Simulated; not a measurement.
**EuSi2Rh2: parallel and opposed starts**

Aim: find out whether EuSi2Rh2 carries moments, and which collinear order costs least.

Main program and level: unnamed code; PBEsol with U = 6 eV on Eu f; plane-wave spin-polarised DFT, collinear, default PAW files, self-consistent single point.

Report form: the programs' logs are mostly left out.

In doubt: warnings of the run leave room for a lower electronic state (step 3), so energies may not be the lowest and differences between runs may mislead.

### Step 1. Starting point

Symmetry: I4/mmm, No. 139, tetragonal system. Conventional cell: a = 4.097 Å, b = 4.097 Å, c = 10.237 Å, α = 90.00°, β = 90.00°, γ = 90.00°. Eu has 10 Si at 3.19 to 3.79 Å and 8 Rh at 3.28 Å nearest. Si has 4 Rh at 2.39 Å and 5 Si at 2.66 to 3.80 Å and 5 Eu at 3.19 to 3.79 Å nearest. Nearest to Rh lie 4 Si at 2.39 Å and 4 Rh at 2.90 Å and 4 Eu at 3.28 Å. Farther neighbours are not listed.

### Step 2. Start 1: ferro +

The first start has every moment pointing the same way.

The input, input.yaml:

```yaml
crystal:
  lattice:
    - [-2.0487436857, 2.0487436857, 5.1187180252]
    - [2.0487436857, -2.0487436857, 5.1187180252]
    - [2.0487436857, 2.0487436857, -5.1187180252]
  atoms:
    - { symbol: Eu, position: [0.0, 0.0, 0.0], spin: 7.0 }
    - { symbol: Si, position: [0.62977701, 0.62977701, 0.0] }
    - { symbol: Si, position: [0.37022299, 0.37022299, 0.0] }
    - { symbol: Rh, position: [0.75, 0.25, 0.5] }
    - { symbol: Rh, position: [0.25, 0.75, 0.5] }
magnetization:
  spin_polarized: true
kpoints:
  mp_grid: { grid: [12, 12, 12] }
hamiltonian:
  xc: pbesol
  hubbard: { sites: [{ species: Eu, l: f, u_eff: 6.0 }] }
scf:
  occupations: { method: fermi_dirac, width: 0.1 }
checkpoint:
  write: ground.run
  compress: false
  write_wavefunctions: false
  write_every: 100000
```

Run with:

```sh
$ dft run input.yaml --threads 8 --pin off --max-ram 15360MiB --backend cpu --events-out ev --progress --plain --runs-dir out
```

The job ended after 34 s (8 threads of Arm Neoverse V1, shared host; peak memory 1.3 GiB).

Site moment by atom:

| atom | site moment (μB) |
| --- | --- |
| Eu1 | 6.87 |
| Si2 | 0.00 |
| Si3 | 0.00 |
| Rh4 | -0.01 |
| Rh5 | -0.01 |

The run ends ferromagnetic, with moments up to 6.87 μB.

### Step 3. Order 2, typed as antiferro q=(0,1/2,0) +−

Wavevectors q are in fractions of the reciprocal vectors of the first cell as typed.

Now an order with opposed moments, at the same cutoff and smearing.

The cell is doubled to 10 atoms to hold this order.

input.yaml, the sections that differ from step 2:

```yaml
crystal:
  lattice:
    - [-2.0487436857, 2.0487436857, 5.1187180252]
    - [4.0974873714, -4.0974873714, 10.2374360504]
    - [2.0487436857, 2.0487436857, -5.1187180252]
  atoms:
    - { symbol: Eu, position: [0.0, 0.0, 0.0], spin: 7.0 }
    - { symbol: Eu, position: [0.0, 0.5, 0.0], spin: -7.0 }
    - { symbol: Si, position: [0.62977701, 0.314888505, 0.0] }
    - { symbol: Si, position: [0.62977701, 0.814888505, 0.0] }
    - { symbol: Si, position: [0.37022299, 0.185111495, 0.0] }
    - { symbol: Si, position: [0.37022299, 0.685111495, 0.0] }
    - { symbol: Rh, position: [0.75, 0.125, 0.5] }
    - { symbol: Rh, position: [0.75, 0.625, 0.5] }
    - { symbol: Rh, position: [0.25, 0.375, 0.5] }
    - { symbol: Rh, position: [0.25, 0.875, 0.5] }
kpoints:
  mp_grid: { grid: [12, 6, 12] }
# magnetization, hamiltonian, scf, checkpoint: as in step 2
```

It took 4.5 min on 8 threads; peak memory 5.1 GiB.

Site moment by atom:

| atom | site moment (μB) |
| --- | --- |
| Eu1 | 6.86 |
| Eu2 | -6.86 |
| Si3 | 0.00 |
| Si4 | 0.00 |
| Si5 | 0.00 |
| Si6 | 0.00 |
| Rh7 | -0.01 |
| Rh8 | 0.01 |
| Rh9 | 0.01 |
| Rh10 | -0.01 |

The run ends antiferromagnetic, with moments up to 6.86 μB, 1.07 meV an atom above the first run in free energy.

### Step 4. Start 3: antiferro q=(1/2,1/2,1/2) +−

A self-consistent run from these starting moments shows which magnetic state they lead to.

This order needs a doubled cell of 10 atoms.

This run holds the same structure in another cell (a 5.882 → 11.764 Å, b 11.764 → 10.237 Å, c 5.882 → 4.097 Å, α 139.2 → 90.0°, β 139.2 → 69.6°, γ 59.0 → 29.5°).

input.yaml, the sections that differ from step 3:

```yaml
crystal:
  lattice:
    - [-4.0974873714, 4.0974873714, 10.2374360504]
    - [0.0, 0.0, 10.2374360504]
    - [0.0, 4.0974873714, 0.0]
  atoms:
    - { symbol: Eu, position: [0.0, 0.0, 0.0], spin: 7.0 }
    - { symbol: Eu, position: [0.5, 0.0, 0.0], spin: -7.0 }
    - { symbol: Si, position: [0.0, 0.62977701, 0.0] }
    - { symbol: Si, position: [0.5, 0.62977701, 0.0] }
    - { symbol: Si, position: [0.0, 0.37022299, 0.0] }
    - { symbol: Si, position: [0.5, 0.37022299, 0.0] }
    - { symbol: Rh, position: [0.0, 0.25, 0.5] }
    - { symbol: Rh, position: [0.5, 0.25, 0.5] }
    - { symbol: Rh, position: [0.5, 0.75, 0.5] }
    - { symbol: Rh, position: [0.0, 0.75, 0.5] }
kpoints:
  mp_grid: { grid: [6, 12, 12] }
# magnetization, hamiltonian, scf, checkpoint: as in step 3
```

Elapsed: 100 s, on 8 threads; peak memory 2.7 GiB; 13 min of CPU time.

Site moment by atom:

| atom | site moment (μB) |
| --- | --- |
| Eu1 | 6.86 |
| Eu2 | -6.86 |
| Si3 | 0.01 |
| Si4 | -0.01 |
| Si5 | 0.01 |
| Si6 | -0.01 |
| Rh7 | 0.00 |
| Rh8 | 0.00 |
| Rh9 | 0.00 |
| Rh10 | 0.00 |

The run ends antiferromagnetic, with moments up to 6.86 μB, 0.329 meV an atom above the first run in free energy.

### Step 5. Run 4 (antiferro q=(0,0,1/2) +−)

The density is converged from the given moments; the state reached depends on that start.

The cell is doubled to 10 atoms to hold this order.

This run holds the same structure in another cell (a 11.764 → 5.882 Å, b 10.237 → 5.882 Å, c 4.097 → 11.764 Å, α 90.0 → 139.2°, β 69.6 → 139.2°, γ 29.5 → 59.0°).

input.yaml, the sections that differ from step 4:

```yaml
crystal:
  lattice:
    - [-2.0487436857, 2.0487436857, 5.1187180252]
    - [2.0487436857, -2.0487436857, 5.1187180252]
    - [4.0974873714, 4.0974873714, -10.2374360504]
  atoms:
    - { symbol: Eu, position: [0.0, 0.0, 0.0], spin: 7.0 }
    - { symbol: Eu, position: [0.0, 0.0, 0.5], spin: -7.0 }
    - { symbol: Si, position: [0.62977701, 0.62977701, 0.0] }
    - { symbol: Si, position: [0.62977701, 0.62977701, 0.5] }
    - { symbol: Si, position: [0.37022299, 0.37022299, 0.0] }
    - { symbol: Si, position: [0.37022299, 0.37022299, 0.5] }
    - { symbol: Rh, position: [0.75, 0.25, 0.25] }
    - { symbol: Rh, position: [0.75, 0.25, 0.75] }
    - { symbol: Rh, position: [0.25, 0.75, 0.25] }
    - { symbol: Rh, position: [0.25, 0.75, 0.75] }
kpoints:
  mp_grid: { grid: [12, 12, 6] }
# magnetization, hamiltonian, scf, checkpoint: as in step 4
```

The job ended after 2.4 min (8 threads; peak memory 3.6 GiB).

The run ends antiferromagnetic, with moments up to 6.86 μB, 0.384 meV an atom above the first run in free energy.

### Step 6. Energies of the orders

Lowest of the starts tried; no proof of the ground state. Ranking, by row:

| typed order | final state | order kept | energy over the lowest (meV an atom) | energy (meV a magnetic atom) | largest moment (μB) | net moment (μB a cell) | atoms |
| --- | --- | --- | --- | --- | --- | --- | --- |
| ferro + | ferromagnetic | yes | 0 | 0 | 6.873 | 7.097 | 5 |
| antiferro q=(1/2,1/2,1/2) +- | antiferromagnetic | yes | 0.329 | 1.646 | 6.862 | 0 | 10 |
| antiferro q=(0,0,1/2) +- | antiferromagnetic | yes | 0.384 | 1.922 | 6.864 | 0 | 10 |
| antiferro q=(0,1/2,0) +- | antiferromagnetic | yes | 1.074 | 5.368 | 6.863 | 0 | 10 |

### Step 7. Do the couplings give these energies?

Couplings from a run on the lowest state (constrained moments), the nearest shells, then any above a tenth of the largest J:

| pair | distance (Å) | mean J (meV) | range within the shell (meV) |
| --- | --- | --- | --- |
| Eu–Eu | 4.10 | 0.189 | 0 |
| Eu–Eu | 5.79 | 0.460 | 0 |
| Eu–Eu | 5.88 | 0.122 | 0 |
| Eu–Eu | 8.19 | -0.0557 | 0 |
| Eu–Eu | 8.26 | -0.0432 | 0 |
| Eu–Eu | 9.16 | 0.0192 | 0 |
| Eu–Eu | 10.09 | -0.00408 | 0 |
| Eu–Eu | 10.24 | 0.0600 | 0 |

With E = −Σ J e·e over ordered pairs, summed pair by pair out to 11.63 Å, the orders cost (meV a magnetic atom):

| typed order | self-consistent | from the couplings |
| --- | --- | --- |
| ferro + | 0.0 | 0.0 |
| antiferro q=(1/2,1/2,1/2) +- | 1.6 | 1.3 |
| antiferro q=(0,0,1/2) +- | 1.9 | 2.8 |
| antiferro q=(0,1/2,0) +- | 5.4 | 5.6 |

### Step 8. Results

| Property | Result |
| --- | --- |
| lowest state found | ferromagnetic (typed ferro +) |
| largest site moment in that state | 6.87 μB |
| net moment a cell in that state | 7.1 μB |
| next state | antiferromagnetic, 1.65 meV a magnetic atom higher |

In words: Of the runs that finished, the ferromagnetic state from the start «ferro +» lies lowest, with moments up to 6.87 μB, 1.6 meV a magnetic atom below the next, an antiferromagnetic state. The two lowest states lie so close that the mesh, the functional or spin–orbit coupling could swap them. The moments on Eu change by no more than 1 % between the orders, so they keep their size. The couplings rank the orders as the self-consistent runs do; the largest miss is 0.845 meV, on an order at 1.92 meV. These are free energies at a smearing of 0.1 eV; extrapolated to zero width the step to the next state is 2.16 meV a magnetic atom.

Caveats: Only free energies at a smearing of 0.1 eV are compared; with states at the Fermi level the differences shift at zero width. Only 4 distinct collinear end states were compared; further patterns, canted and longer-period orders are not in the ranking. The cell is a computed entry of a database, at its computed volume; whether it is the phase that this substance takes at low temperature was not checked, so the results belong to this structure alone. The 4f shell is half filled, so it carries no orbital moment to first order.

[Logs and program files are shortened in this print: banners, set-up blocks, solver, clock and traceback lines can be left out without a mark of their own.]

[Logs are printed without paths, hosts, clocks, repeated set-up lines and the standing remarks that a program may print on its own settings, such as how far it seeks lower states.]

[Hosts, paths, dates, database ids (printed as entryN), source tags and the programs' standing remarks are cut or masked in the printed files.]

[Where a cell is said to come from a database of computed structures, the database is the Materials Project.]
